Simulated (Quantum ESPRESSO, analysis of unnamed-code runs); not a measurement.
# A hop of Be in Be2C (Fm-3m), charge 0 (Quantum ESPRESSO), part 2 of 3

Aim: the barrier of one jump in Be2C (Fm-3m) at charge 0: V_Be hop (3.1 Å). The model is a cell of 48 host atoms with 1 Be taken out; Be is the atom that moves.

Quantum ESPRESSO 7.5; Quantum ESPRESSO plane-wave DFT, PBE, SSSP 1.3 efficiency PBE potentials; nudged elastic band between two relaxed defect structures.

So far: Set-up; Relaxation of the start point, charge 0.

**3. Relaxation of the end point, charge 0**

Level of this step: Quantum ESPRESSO plane-wave DFT, PBE, SSSP 1.3 efficiency PBE potentials; relaxation of all atoms of a defect supercell (Quantum ESPRESSO).

The end point is relaxed in the same cell; its occupations differ from the start's, which matters only where levels are partly filled. Atoms more than 3.2 Å from the middle of the hop start where the first relaxation left them, the nearer ones on or close to their ideal places, with small random displacements.

pw.in

```
&CONTROL
  calculation = 'relax'
  prefix = 'pwscf'
  outdir = './tmp'
  pseudo_dir = './pseudo'
  tprnfor = .true.
  disk_io = 'low'
  nstep = 70
  forc_conv_thr = 0.00078
  etot_conv_thr = 0.0001
/
&SYSTEM
  ibrav = 0
  nat = 47
  ntyp = 2
  ecutwfc = 55
  ecutrho = 440
  nbnd = 98
  occupations = 'fixed'
  nosym = .true.
/
&ELECTRONS
  conv_thr = 5d-08
  electron_maxstep = 100
  mixing_beta = 0.5
/
&IONS
  ion_dynamics = 'bfgs'
/
ATOMIC_SPECIES
Be     9.0122 be_pbe_v1.4.uspp.F.UPF
C     12.0110 C.pbe-n-kjpaw_psl.1.0.0.UPF
CELL_PARAMETERS angstrom
  -4.3323814406    4.3323814406    4.3323814406
   4.3323814406   -4.3323814406    4.3323814406
   4.3323814406    4.3323814406   -4.3323814406
ATOMIC_POSITIONS crystal
Be     0.0001910256   -0.0002273240    0.2512759059
Be     0.2493944315    0.5005675009    0.4990609137
[... 14 atom lines left out ...]
Be    -0.0013560139    0.2499530338    0.4990894942
Be     0.0001991998    0.5003780045    0.2514887723
[... 2 atom lines left out ...]
Be     0.2498451101    0.2496785488    0.2485346935
Be     0.2502150144    0.4987229364   -0.0005566861
[... 4 atom lines left out ...]
Be     0.4992677263    0.7508517287    0.5003561219
Be     0.7511308362    0.0015808421    0.0009868399
[... 3 atom lines left out ...]
C      0.0012073808    0.0006823068    0.0015235337
[... 1 atom line left out ...]
C      0.0005102521    0.5015234444    0.5010931842
[... 2 atom lines left out ...]
C      0.2513936733    0.2501866274    0.5010264215
C      0.2490302461    0.4983919643    0.2489744264
[... 6 atom lines left out ...]
C      0.7491253696    0.2491839987   -0.0016305364
[... 1 atom line left out ...]
C      0.7491282723    0.7485209931    0.5008163984
K_POINTS gamma
```

Started as:

```sh
OMP_NUM_THREADS=1 mpirun -n 8 pw.x -in pw.in > pw.out
```

Log:

```text
[shortened: banners, details of potentials and solvers, and blank lines are left out]
[banner, memory and clock lines left out]
     file C.pbe-n-kjpaw_psl.1.0.0.UPF: wavefunction(s)  2S 2P renormalized
     gamma-point specific algorithms are used
     bravais-lattice index     =            0
     lattice parameter (alat)  =      14.1803  a.u.
     unit-cell volume          =    2195.0108 (a.u.)^3
     number of atoms/cell      =           47
     number of atomic types    =            2
     number of electrons       =       188.00
     number of Kohn-Sham states=           98
     kinetic-energy cutoff     =      55.0000  Ry
     charge density cutoff     =     440.0000  Ry
     scf convergence threshold =      5.0E-08
     mixing beta               =       0.5000
     number of iterations used =            8  plain     mixing
     energy convergence thresh.=      1.0E-04
     force convergence thresh. =      7.8E-04
     Exchange-correlation= SLA  PW   PBX  PBC
                           (   1   4   3   4   0   0   0)
     nstep                     =           70
     crystal axes: (cart. coord. in units of alat)
               a(1) = (  -0.577350   0.577350   0.577350 )
               a(2) = (   0.577350  -0.577350   0.577350 )
               a(3) = (   0.577350   0.577350  -0.577350 )
     PseudoPot. # 1 for Be read from file:
     be_pbe_v1.4.uspp.F.UPF
     Pseudo is Ultrasoft, Zval =  4.0
[...]
PseudoPot. # 2 for C  read from file:
     C.pbe-n-kjpaw_psl.1.0.0.UPF
     Pseudo is Projector augmented-wave + core cor, Zval =  4.0
     Shape of augmentation charge: PSQ
     atomic species   valence    mass     pseudopotential
     Be                4.00     9.01220     Be( 1.00)
     C                 4.00    12.01100     C ( 1.00)
     No symmetry found
     site n.     atom                  positions (alat units)
         1        Be     tau(   1) = (   0.1448327   0.1453157  -0.1450952  )
         2        Be     tau(   2) = (   0.4331478   0.1431181   0.1448578  )
         3        Be     tau(   3) = (   0.7240280   0.1393024  -0.1406509  )
         4        Be     tau(   4) = (   0.7218122  -0.1453795   0.1423389  )
         5        Be     tau(   5) = (  -0.1424848   0.1434180   0.1471182  )
         6        Be     tau(   6) = (   0.4305043   0.4302036  -0.1397526  )
         7        Be     tau(   7) = (   0.4331573  -0.1449681   0.4341778  )
         8        Be     tau(   8) = (   0.1461467   0.7237467  -0.1440059  )
[...]
number of k points=     1
                       cart. coord. in units 2pi/alat
        k(    1) = (   0.0000000   0.0000000   0.0000000), wk =   2.0000000
     Dense  grid:   171094 G-vectors     FFT dimensions: (  96,  96,  96)
     Smooth grid:    60660 G-vectors     FFT dimensions: (  72,  72,  72)
     Check: negative core charge=   -0.000001
     starting charge     187.9945, renormalised to     188.0000
     Checking if some PAW data can be deallocated...
     Self-consistent Calculation
     iteration #  1     ecut=    55.00 Ry     beta= 0.50
     total energy              =   -1170.05434253 Ry
     estimated scf accuracy    <       3.99799587 Ry
     iteration #  2     ecut=    55.00 Ry     beta= 0.50
     total energy              =   -1170.99966415 Ry
     estimated scf accuracy    <       0.28432237 Ry
     iteration #  3     ecut=    55.00 Ry     beta= 0.50
     total energy              =   -1171.03560747 Ry
     estimated scf accuracy    <       0.15400015 Ry
[...]
[... 86 further cycles ...]
[...]
estimated scf accuracy    <       0.00000004 Ry
     iteration #  5     ecut=    55.00 Ry     beta= 0.50
     total energy              =   -1171.18698043 Ry
     estimated scf accuracy    <          6.6E-09 Ry
     iteration #  6     ecut=    55.00 Ry     beta= 0.50
     total energy              =   -1171.18698043 Ry
     estimated scf accuracy    <          7.4E-10 Ry
     iteration #  7     ecut=    55.00 Ry     beta= 0.50
     End of self-consistent calculation
          k = 0.0000 0.0000 0.0000 (  7482 PWs)   bands (ev):
   -89.8770 -89.8765 -89.8760 -89.8758 -89.8756 -89.8743 -89.7550 -89.7540
   -89.7536 -89.6685 -89.6655 -89.6635 -89.6516 -89.6503 -89.6502 -89.6492
   -89.6487 -89.6468 -89.6341 -89.6329 -89.6311 -89.6076 -89.6072 -89.6066
   -89.6063 -89.6057 -89.6056 -89.4051 -89.3210 -89.3181 -89.3166  -5.1697
    -2.8603  -2.8420  -2.8413  -2.8100  -2.8096  -2.8085  -2.7864  -2.7860
    -2.6528  -2.6469  -2.6456  -2.0593  -1.5374  -1.5368  -1.5315   3.0166
     3.0168   3.1086   3.2307   3.2310   3.2707   3.2713   3.2855   3.2963
     3.2967   3.2986   3.3903   3.5836   3.6047   3.6058   4.9079   4.9316
[...]
highest occupied, lowest unoccupied level (ev):     9.7599    9.9568
!    total energy              =   -1171.18698043 Ry
     estimated scf accuracy    <          1.1E-10 Ry
     The total energy is the sum of the following terms:
     one-electron contribution =    -427.80595683 Ry
     hartree contribution      =     167.01043632 Ry
     xc contribution           =    -234.03240867 Ry
     ewald contribution        =    -577.80497738 Ry
     one-center paw contrib.   =     -98.55407387 Ry
     convergence has been achieved in   7 iterations
     Forces acting on atoms (cartesian axes, Ry/au):
     atom    1 type  1   force =     0.00037708   -0.00000239   -0.00010081
     atom    2 type  1   force =     0.00015325    0.00015166   -0.00002398
     atom    3 type  1   force =     0.00015468    0.00019814    0.00002522
     atom    4 type  1   force =    -0.00011720   -0.00004385    0.00008542
     atom    5 type  1   force =     0.00018375   -0.00010337    0.00025729
     atom    6 type  1   force =     0.00011851    0.00007499   -0.00000588
     atom    7 type  1   force =     0.00000397   -0.00029798   -0.00002387
     atom    8 type  1   force =    -0.00012722   -0.00012508   -0.00000936
[...]
Total force =     0.002814     Total SCF correction =     0.000022
     Energy error            =      2.5E-05 Ry
     Gradient error          =      8.1E-04 Ry/Bohr
     number of scf cycles    =  12
     number of bfgs steps    =  11
     energy             old  =   -1171.1869551775 Ry
     energy             new  =   -1171.1869804325 Ry
     CASE: energy            _new < energy            _old
     new trust radius        =       0.0026764027 bohr
     new conv_thr            =       0.0000000005 Ry
ATOMIC_POSITIONS (crystal)
Be              -0.0000282973        0.0010651254        0.2446846917
Be               0.2523914335        0.5063643650        0.4974442970
Be              -0.0001195476        0.4983860516        0.7469003275
Be              -0.0001538816        0.7535391914        0.4998844058
Be               0.2450618006        0.0010011335       -0.0003795240
Be               0.2452109482        0.2538304641        0.7469555318
Be               0.2526132960        0.7510633069        0.2522740232
Be               0.5019876933        0.0085046422        0.7542738513
[...]
Check: negative core charge=   -0.000001
     Self-consistent Calculation
     iteration #  1     ecut=    55.00 Ry     beta= 0.50
     total energy              =   -1171.18698791 Ry
     estimated scf accuracy    <       0.00000671 Ry
     iteration #  2     ecut=    55.00 Ry     beta= 0.50
     total energy              =   -1171.18698928 Ry
     estimated scf accuracy    <       0.00000069 Ry
     iteration #  3     ecut=    55.00 Ry     beta= 0.50
     total energy              =   -1171.18698941 Ry
     estimated scf accuracy    <       0.00000011 Ry
     iteration #  4     ecut=    55.00 Ry     beta= 0.50
     total energy              =   -1171.18698943 Ry
     estimated scf accuracy    <       0.00000002 Ry
     iteration #  5     ecut=    55.00 Ry     beta= 0.50
     total energy              =   -1171.18698944 Ry
     estimated scf accuracy    <          3.0E-09 Ry
     iteration #  6     ecut=    55.00 Ry     beta= 0.50
     End of self-consistent calculation
          k = 0.0000 0.0000 0.0000 (  7482 PWs)   bands (ev):
   -89.8783 -89.8777 -89.8776 -89.8774 -89.8772 -89.8766 -89.7553 -89.7548
   -89.7545 -89.6663 -89.6634 -89.6621 -89.6522 -89.6511 -89.6510 -89.6487
   -89.6480 -89.6460 -89.6316 -89.6311 -89.6292 -89.6077 -89.6074 -89.6068
   -89.6065 -89.6063 -89.6059 -89.4047 -89.3204 -89.3194 -89.3183  -5.1699
    -2.8613  -2.8420  -2.8416  -2.8105  -2.8100  -2.8098  -2.7871  -2.7870
    -2.6525  -2.6460  -2.6452  -2.0572  -1.5370  -1.5367  -1.5314   3.0160
     3.0161   3.1073   3.2311   3.2314   3.2715   3.2718   3.2865   3.2953
     3.2956   3.2975   3.3913   3.5824   3.6044   3.6053   4.9082   4.9319
[...]
highest occupied, lowest unoccupied level (ev):     9.7597    9.9573
!    total energy              =   -1171.18698944 Ry
     estimated scf accuracy    <          4.4E-10 Ry
     The total energy is the sum of the following terms:
     one-electron contribution =    -427.80947163 Ry
     hartree contribution      =     167.01145250 Ry
     xc contribution           =    -234.03219923 Ry
     ewald contribution        =    -577.80270467 Ry
     one-center paw contrib.   =     -98.55406641 Ry
     convergence has been achieved in   6 iterations
     Forces acting on atoms (cartesian axes, Ry/au):
     atom    1 type  1   force =     0.00026081   -0.00001785   -0.00010948
     atom    2 type  1   force =     0.00011508    0.00010404    0.00010230
     atom    3 type  1   force =     0.00002820    0.00013819   -0.00003733
     atom    4 type  1   force =    -0.00009668    0.00007178    0.00005310
     atom    5 type  1   force =     0.00013378   -0.00014037    0.00017105
     atom    6 type  1   force =     0.00004129    0.00004216   -0.00001350
     atom    7 type  1   force =    -0.00004705   -0.00016456   -0.00005448
     atom    8 type  1   force =     0.00000628   -0.00006459    0.00001826
[...]
Total force =     0.001535     Total SCF correction =     0.000034
     Energy error            =      9.0E-06 Ry
     Gradient error          =      4.0E-04 Ry/Bohr
     bfgs converged in  13 scf cycles and  12 bfgs steps
     (criteria: energy <  1.0E-04 Ry, force <  7.8E-04 Ry/Bohr)
     End of BFGS Geometry Optimization
     Final energy             =   -1171.1869894377 Ry
Begin final coordinates
ATOMIC_POSITIONS (crystal)
Be              -0.0000282973        0.0010651254        0.2446846917
Be               0.2523914335        0.5063643650        0.4974442970
Be              -0.0001195476        0.4983860516        0.7469003275
Be              -0.0001538816        0.7535391914        0.4998844058
Be               0.2450618006        0.0010011335       -0.0003795240
Be               0.2452109482        0.2538304641        0.7469555318
Be               0.2526132960        0.7510633069        0.2522740232
Be               0.5019876933        0.0085046422        0.7542738513
[...]
End final coordinates
```

Hardware: 8 MPI ranks of Arm Neoverse V1, shared host.

Relaxation path:

```
step  energy less that of the first step (eV)
   0                                   0.0000
   1                                  -0.9642
   2                                  -1.5332
   3                                  -1.7146
   4                                  -1.7813
   5                                  -1.8236
   6                                  -1.8325
   7                                  -1.8379
   8                                  -1.8400
   9                                  -1.8411
  10                                  -1.8416
  11                                  -1.8419
  12                                  -1.8421
```

The atoms that moved most (Å):

```
atom      dx      dy      dz  length
Be18  -0.207   0.005  -0.008   0.207
Be22  -0.006   0.007  -0.193   0.194
Be23   0.181  -0.004  -0.007   0.181
Be29   0.003   0.175  -0.001   0.175
Be16   0.134   0.001   0.002   0.134
Be26  -0.006   0.130  -0.004   0.130
 C38   0.068   0.057   0.070   0.113
Be28  -0.019   0.007   0.110   0.112
```

Neighbours of Be2 at the end:

```
atom  distance (Å)
 C38         1.806
 C34         1.874
 C43         1.882
 C37         1.908
Be27         2.124
Be18         2.138
Be23         2.146
Be21         2.188
Be26         2.206
Be17         2.210
```

This step gave:

* highest filled level: 9.760 eV
* lowest empty level: 9.957 eV
* r.m.s. move of the farther half of the atoms: 0.03377 Å
* largest move from the ideal geometry of this structure, a common shift of the far atoms taken out: 0.1991 Å

The relaxation gained 1.842 eV and ended with a largest force component of 0.010 eV/Å. The end lies within 1 meV of the start.

(Continued in part 3 of 3.)

[Logs are printed without paths, hosts, clocks, repeated set-up lines and the standing remarks that a program may print on its own settings, such as how far it seeks lower states.]

[Hosts, paths, dates, database ids (printed as entryN), source tags and the programs' standing remarks are cut or masked in the printed files.]
